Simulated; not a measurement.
# Charge state 0 of V_N (site 2) in Be3N2 (P6_3/mmc), part 2 of 3

How does the lattice of Be3N2 (P6_3/mmc) respond to V_N (site 2) at charge 0, and which states lie at the filling edge? The model is a cell of 120 host atoms with 1 N taken out.

Plane-wave PAW DFT, PBEsol; relaxation and single points of a defect supercell.

So far: Starting point; Relaxing the atoms, PBEsol.

## (3) Levels and charges at this geometry

Level of this step: plane-wave PAW DFT, PBEsol; single point of a neutral defect supercell on the structure relaxed with PBEsol.

Defect states can disperse in a cell of this size, so the energy is taken again at a 2×2×2 shifted mesh, on the relaxed structure. This run also reports how far each state near the gap is spread, and the spin density at the nuclei.

The sampling is now a 2×2×2 shifted mesh.

File q0_M1.point/input.yaml:

```yaml
crystal:
  checkpoint: "../q0_M1.relax.run"
  host: checkpoint
basis:
  ecutwfc: 420
  xc_grid: 2
hamiltonian:
  xc: pbesol
kpoints:
  mp_grid: { grid: [2, 2, 2], shift: [0.5, 0.5, 0.5] }
magnetization:
  spin_polarized: true
  initial_magnetization: 1
  spin_locking: { lock_magnetization: hard }
scf:
  occupations: { method: fermi_dirac, width: 0.01 }
  max_iter: 100
output:
  forces: true
  eigenvalues: true
  charged_corrections:
    epsilon: [4.54, 4.54, 5.47]
    static_epsilon: [11.71, 11.71, 32.82]
    defect_position: [0.5, 0.666667, 0.75]
  eigenstates: { localisation: true }
  populations: true
  efg: {}
  band_densities: [{ bands: [v1, v1] }, { bands: [c1, c1] }]
  write_density: true
  write_potential: true
  volumetric_format: npy
  elf: true
checkpoint:
  read: "../q0_M1.relax.run"
  write: "../q0_M1.point.run"
  compress: false
  write_wavefunctions: false
  write_every: 100000
```

The run is started by

```bash
$ dft run input.yaml --threads 4 --pin off --max-ram 7536MiB --backend cpu --events-out ev --progress --plain --runs-dir out
```

Numbers of over 12 decimals in the logs are rounded to 6 here.

The program printed:

```text
[...]
crystal.checkpoint: the structure is that of <dir>, a `relax` run, at its step 6: its result, under pbesol at a charge of 0 e; 119 atoms read, 0 with a starting moment; crystal.structure_sha256 for this input is
[...]
Crystal: 119 atoms, lattice volume = 812.349 Å³
Basis set: ecut = 420 eV, 15933 PW (Γ), exchange–correlation on 144×144×144 points (8 copies of the dense FFT grid, shifted against one another)
Bands: 309, of which v1, the nominal top of the filled ones, is band 190 counted from 1 (189 counted from 0)
Symmetry: 1 space group operations
[...]
k-points: 4 of 8 (time reversal used)
[...]
Starting moments: Σ|m| = 1 μB on 119 of 119 sites; this step starts from the density that it was given
[...]
SCF iter   6: F=-24422.407867 eV  HF=-24422.407867 eV  |F-HF|=3.46e-9  |Δ(HF+E_count)|=   2.97e-9  Δρ=5.00e-7 (↑3.43e-7 ↓5.00e-7)  dr2=4.89e-9  dr2_m=1.86e-10  M=1.000 μB ∫|m|=1.070 μB  ethr=7.54e-12  ⟨swp⟩=6.1  Hψ=9681  notcnv=0
SCF 1 converged in 6 iterations: F = -24422.407867 eV  dr2 = 4.89e-9
[...]
SCF converged after 6 iterations
Stability checked in part: among states of this total moment the steps that led to this state did not find it unstable. No probe was made; neither looks for a lower state of another moment (fixed_total_moment; see scf.lower_state_search)
Magnetization: 1.0000 μB (190.0000 up, 189.0000 down)
Absolute magnetization: 1.0717 μB (∫|ρ↑−ρ↓|, with the PAW one-centre terms)
[...]
Per-site moments (μB) at R_I (Å): [(0.000146984, 0.689995), (0.000148134, 0.690122), (0.000148491, 0.690107), [... 116 left out ...]
Free energy (F): -24422.407867 eV
[...]
Internal energy: -24422.407867 eV  (E = F + TS)
E sigma→0 (E₀):  -24422.407867 eV
Fermi energy:    10.655554 (↑ 11.057252, ↓ 9.303054) eV
[...]
--- Forces (eV/Å), atoms counted from 1 ---
  atom   1  Be    -0.00348787    -0.01161724    -0.00364090
  atom   2  Be     0.01394575    -0.00218488    -0.00001646
  [... 45 atoms left out ...]
  atom  48  Be    -0.00523392     0.01657311     0.00262329
  [... 10 atoms left out ...]
  atom  59  N      0.02307501    -0.01494913    -0.00452025
  atom  60  N      0.00199521     0.01039537    -0.00146651
  [... 28 atoms left out ...]
  atom  89  N      0.00302766    -0.00815603     0.00020593
  [... 4 atoms left out ...]
  atom  94  Be     0.00573519     0.00889619    -0.01375727
  [... 2 atoms left out ...]
  atom  97  Be     0.00719420     0.01332534     0.01508312
  [... 8 atoms left out ...]
  atom 106  Be     0.00395103     0.00906972    -0.00069651
  atom 107  Be     0.00814523     0.01446324    -0.00764169
  [... 10 atoms left out ...]
  atom 118  N     -0.00023980     0.01024153     0.01204925
  atom 119  N     -0.00940928    -0.01048111     0.00715046
  max |Σ_I F_I| component: 2.51e-5 eV/Å
--- PAW observables at the nuclei: V_zz in 10²¹ V/m², potentials from the cell's mean, atoms counted from 1 ---
  [... 94 lines on atoms farther from the defect left out ...]
  atom  48  Be V_zz =    +0.830002   η = 0.4330   by run symmetry: allowed
            electrostatic potential = -244.211013 V   contact ρ = 235.906185 e/Å³   contact ρ_s (e/Å³): all electrons -0.027625, valence +0.002006
  [... 20 lines on atoms farther from the defect left out ...]
  atom  59  N  V_zz =    -2.050517   η = 0.8395   by run symmetry: allowed
[...]
atom  60  N  V_zz =    -2.040891   η = 0.8419   by run symmetry: allowed
[...]
atom  89  N  V_zz =    -2.043976   η = 0.8360   by run symmetry: allowed
[...]
atom  94  Be V_zz =    -0.235726   η = 0.0139   by run symmetry: allowed
[...]
atom  97  Be V_zz =    -0.240198   η = 0.0303   by run symmetry: allowed
[...]
atom 106  Be V_zz =    +0.831971   η = 0.4384   by run symmetry: allowed
[...]
atom 107  Be V_zz =    +0.828827   η = 0.4310   by run symmetry: allowed
[...]
atom 118  N  V_zz =    -2.041288   η = 0.8453   by run symmetry: allowed
[...]
atom 119  N  V_zz =    -2.043627   η = 0.8336   by run symmetry: allowed
[...]
--- Band table (eV; the first three rows and the last of 8) ---
[...]
[... further k-points left out ...]
--- Löwdin populations: 119 sites ---
  site symbol       q [e]    m [muB]
     0     Be      0.5215     0.0001
     1     Be      0.5216     0.0001
  [... 45 atoms left out ...]
    47     Be      0.7362     0.0005
  [... 10 atoms left out ...]
    58      N      6.8629    -0.0019
    59      N      6.8626    -0.0020
  [... 28 atoms left out ...]
    88      N      6.8629    -0.0020
  [... 4 atoms left out ...]
    93     Be      0.7931     0.1743
  [... 2 atoms left out ...]
    96     Be      0.7943     0.1749
  [... 8 atoms left out ...]
   105     Be      0.7355     0.0004
   106     Be      0.7360     0.0005
  [... 10 atoms left out ...]
   117      N      6.8626    -0.0020
   118      N      6.8627    -0.0020
  spilling = 0.051190 (of n_electrons = 379.000000)
--- Band densities, each state counted as filled ---
  window                                       electrons  max residual (eV)  cut levels
  bands: [v1, v1]                    1.000000 + 1.000000             2.2e-4           0
  bands: [c1, c1]                    1.000000 + 1.000000             1.3e-4           0
```

The job ended after 4.8 min (4 threads of Arm Neoverse V2, shared host; peak memory 5.1 GiB; 17 min of CPU time).

Under PBEsol at a 2×2×2 shifted mesh the largest force component on this structure is 0.04 eV/Å.

From eigenstates.tsv, first k-point; energies on the run's zero. The participation number counts the atoms that a state is spread over, of 119; bands count from 0.

```csv
spin,band,energy (eV),occupation,participation,largest share on,share
down,183,7.167,1.00,59.8,N26,0.04
down,184,7.221,1.00,53.8,N26,0.05
down,185,7.279,1.00,64.4,N115,0.03
down,186,7.321,1.00,56.6,N116,0.03
down,187,7.561,1.00,61.3,N26,0.03
down,188,7.640,1.00,21.5,Be107,0.10
down,189,10.927,0.00,14.9,Be97,0.14
down,190,12.192,0.00,106.1,Be14,0.02
down,191,12.223,0.00,84.5,Be106,0.02
down,192,12.300,0.00,93.7,Be107,0.03
down,193,12.764,0.00,64.4,Be107,0.06
up,184,7.213,1.00,53.2,N87,0.05
up,185,7.271,1.00,65.4,N115,0.03
up,186,7.318,1.00,56.5,N116,0.04
up,187,7.453,1.00,29.8,Be107,0.08
up,188,7.558,1.00,61.2,N26,0.03
up,189,10.391,1.00,13.0,Be97,0.15
up,190,12.153,0.00,106.7,Be94,0.02
up,191,12.163,0.00,79.3,Be106,0.03
up,192,12.251,0.00,91.3,Be107,0.02
up,193,12.651,0.00,47.2,Be107,0.08
up,194,12.684,0.00,49.9,Be48,0.06
```

Under PBEsol at the first k-point of a 2×2×2 shifted mesh, the highest filled state is spin up, spread over 13 of 119 atoms, and the lowest empty one, 0.54 eV above it, is spin down, spread over 15 of 119 atoms.

Valence electrons by atom (Löwdin), nearest atoms first, with the excess over far atoms of the same element, which can also hold differences between inequivalent host sites (the log counts sites from 0):

```csv
atom,distance from the centre (Å),electrons,excess
Be107,1.44,0.736,0.216
Be48,1.44,0.736,0.216
Be106,1.45,0.736,0.215
Be97,1.82,0.794,0.274
Be94,1.83,0.793,0.273
N89,2.77,6.863,0.031
N60,2.77,6.863,0.031
N119,2.77,6.863,0.031
```

The largest moments in the atoms' spheres: Be97 0.06, Be94 0.06, N112 0.02, N54 0.02, N113 0.02, N51 0.02 μB.

Isotropic hyperfine couplings from the contact spin densities (Fermi contact term with core polarisation, no dipolar part), the largest:

```csv
atom,isotope,distance from the centre (Å),contact spin density (e/Å³),A (MHz)
Be97,9Be,1.82,0.397,-37.0
Be94,9Be,1.83,0.394,-36.7
N54,14N,2.98,0.173,8.3
N112,14N,2.97,0.172,8.2
N110,14N,2.97,0.172,8.2
N51,14N,2.97,0.171,8.2
N113,14N,2.97,0.170,8.2
N109,14N,2.97,0.170,8.1
Be106,9Be,1.45,-0.0278,2.6
Be107,9Be,1.44,-0.0278,2.6
```

Spin density in the ab plane at fractional z = 0.750, through the centre, with atoms of Be and N within 0.45 Å of it.

Ten even steps from '0' (-6.21 × 1e-3 e/Å³) to '9' (3.05 × 1e-3 e/Å³), each cell a mean:
```
6666666666666666630356666666
6666666666666666533566666666
6666666655666666666666555556
6666666544346666689765254566
6666666552156554589863056666
6666666654565421257765566666
6666666666873100135666666666
6666666668951000135666666666
6666666679720001356666666666
6666665577421013566566666666
6666642566433478753466666666
6665521566556997521556666666
6654555666667766545456666666
6666666666556666665566666666
6666666653135666666666666666
6666666654456666666666666666
6666666654566666666666666666
6666666655666666666666666666
6666666666666666666666666666
6666666666666666666666666666
6666666666666666666666666666
6666666666666666666655666666
6666666666666666665456666666
6666666666666666665556666666
```
Columns run along a (9.8 Å), rows up along b (9.8 Å). Atoms in or near the plane, at fractional coordinates: Be at (0.00, 0.00), Be at (0.17, 0.33), Be at (0.33, 0.17), N at (0.00, 0.17), N at (0.17, 0.00), N at (0.34, 0.34), Be at (0.00, 0.50), Be at (0.17, 0.83), Be at (0.35, 0.67), N at (0.00, 0.67), N at (0.17, 0.50), N at (0.34, 0.83), Be at (0.50, 0.00), Be at (0.67, 0.34) and more.

ELF in the ab plane at fractional z = 0.750, through the centre, with atoms of Be and N within 0.45 Å of it. It is the smooth field of the valence electrons, not physical close to the nuclei.

Values, 13 rows by 16 columns, each cell a mean:
```
0.32 0.80 0.64 0.73 0.29 0.31 0.57 0.34 0.29 0.79 0.57 0.69 0.26 0.35 0.58 0.27
0.17 0.45 0.46 0.24 0.63 0.59 0.77 0.48 0.20 0.59 0.56 0.34 0.66 0.59 0.79 0.39
0.33 0.48 0.13 0.46 0.78 0.51 0.72 0.26 0.24 0.17 0.05 0.64 0.71 0.56 0.63 0.19
0.65 0.81 0.30 0.31 0.60 0.58 0.25 0.50 0.74 0.52 0.20 0.41 0.62 0.50 0.33 0.68
0.55 0.57 0.15 0.27 0.37 0.07 0.28 0.78 0.76 0.41 0.19 0.32 0.30 0.07 0.70 0.62
0.52 0.37 0.67 0.73 0.80 0.30 0.34 0.41 0.17 0.48 0.69 0.77 0.71 0.20 0.53 0.74
0.12 0.78 0.50 0.58 0.47 0.17 0.40 0.20 0.23 0.82 0.42 0.65 0.38 0.11 0.27 0.15
0.23 0.64 0.78 0.50 0.42 0.66 0.82 0.54 0.26 0.69 0.77 0.44 0.42 0.66 0.82 0.56
0.11 0.25 0.09 0.34 0.79 0.36 0.71 0.28 0.11 0.26 0.08 0.36 0.78 0.36 0.71 0.30
0.66 0.78 0.29 0.44 0.74 0.77 0.44 0.40 0.66 0.78 0.29 0.48 0.77 0.78 0.45 0.39
0.44 0.71 0.18 0.15 0.25 0.10 0.52 0.68 0.44 0.71 0.18 0.17 0.31 0.14 0.52 0.68
0.76 0.37 0.37 0.66 0.62 0.19 0.69 0.73 0.76 0.38 0.34 0.58 0.53 0.17 0.70 0.73
0.18 0.64 0.57 0.63 0.61 0.12 0.29 0.38 0.17 0.63 0.61 0.68 0.62 0.12 0.29 0.39
```
Columns run along a (9.8 Å), rows up along b (9.8 Å). Atoms in or near the plane, at fractional coordinates: Be at (0.00, 0.00), Be at (0.17, 0.33), Be at (0.33, 0.17), N at (0.00, 0.17), N at (0.17, 0.00), N at (0.34, 0.34), Be at (0.00, 0.50), Be at (0.17, 0.83), Be at (0.35, 0.67), N at (0.00, 0.67), N at (0.17, 0.50), N at (0.34, 0.83), Be at (0.50, 0.00), Be at (0.67, 0.34) and more.

Valence density in the ab plane at fractional z = 0.750, through the centre, with atoms of Be and N within 0.45 Å of it. It is the smooth field of the valence electrons, not physical close to the nuclei.

Values in e/Å³, 13 rows by 16 columns, each cell a mean:
```
0.3 1.2 2.5 1.2 0.2 0.3 0.5 0.4 0.3 1.3 2.7 1.3 0.2 0.3 0.5 0.3
0.2 0.4 0.5 0.3 0.8 2.2 1.9 0.4 0.2 0.5 0.5 0.3 1.0 2.5 1.5 0.3
0.3 0.4 0.2 0.4 1.8 2.9 1.1 0.2 0.1 0.2 0.1 0.6 2.2 2.7 0.8 0.2
2.3 1.1 0.3 0.2 0.6 0.6 0.3 0.2 0.2 0.2 0.2 0.3 0.7 0.5 0.3 1.1
2.7 0.6 0.1 0.2 0.3 0.2 0.2 0.2 0.2 0.2 0.2 0.3 0.3 0.2 0.7 2.7
0.6 0.3 1.1 1.9 0.9 0.2 0.2 0.2 0.2 0.4 1.3 1.8 0.7 0.2 0.4 0.9
0.2 1.0 3.1 2.4 0.5 0.2 0.3 0.3 0.3 1.3 3.3 2.0 0.3 0.1 0.2 0.3
0.2 0.6 1.1 0.6 0.4 1.3 1.4 0.5 0.2 0.7 1.0 0.4 0.4 1.1 1.2 0.4
0.1 0.3 0.2 0.4 1.7 3.3 1.7 0.2 0.1 0.3 0.2 0.4 1.7 3.4 1.6 0.2
0.9 0.8 0.3 0.3 1.0 1.2 0.4 0.4 0.9 0.8 0.3 0.4 1.2 1.4 0.4 0.4
3.2 1.0 0.2 0.2 0.3 0.2 0.5 2.2 3.2 1.0 0.2 0.2 0.3 0.2 0.5 2.2
1.4 0.3 0.3 0.7 0.5 0.3 0.7 1.9 1.4 0.3 0.3 0.6 0.5 0.2 0.7 1.9
0.3 0.7 2.4 2.6 0.6 0.1 0.2 0.4 0.2 0.7 2.3 2.4 0.6 0.1 0.2 0.4
```
Columns run along a (9.8 Å), rows up along b (9.8 Å). Atoms in or near the plane, at fractional coordinates: Be at (0.00, 0.00), Be at (0.17, 0.33), Be at (0.33, 0.17), N at (0.00, 0.17), N at (0.17, 0.00), N at (0.34, 0.34), Be at (0.00, 0.50), Be at (0.17, 0.83), Be at (0.35, 0.67), N at (0.00, 0.67), N at (0.17, 0.50), N at (0.34, 0.83), Be at (0.50, 0.00), Be at (0.67, 0.34) and more.

[end of part 2 of 3]

[Logs are printed without paths, hosts, clocks, repeated set-up lines and the standing remarks that a program may print on its own settings, such as how far it seeks lower states.]

[Hosts, paths, dates, database ids (printed as entryN), source tags and the programs' standing remarks are cut or masked in the printed files.]

[A defect's name tells the site on which it was built; relaxed atoms can leave that site.]

[For some hosts the program warned that the k-mesh of the response run may be too coarse for force constants and the static dielectric constant; such warnings are not shown here.]
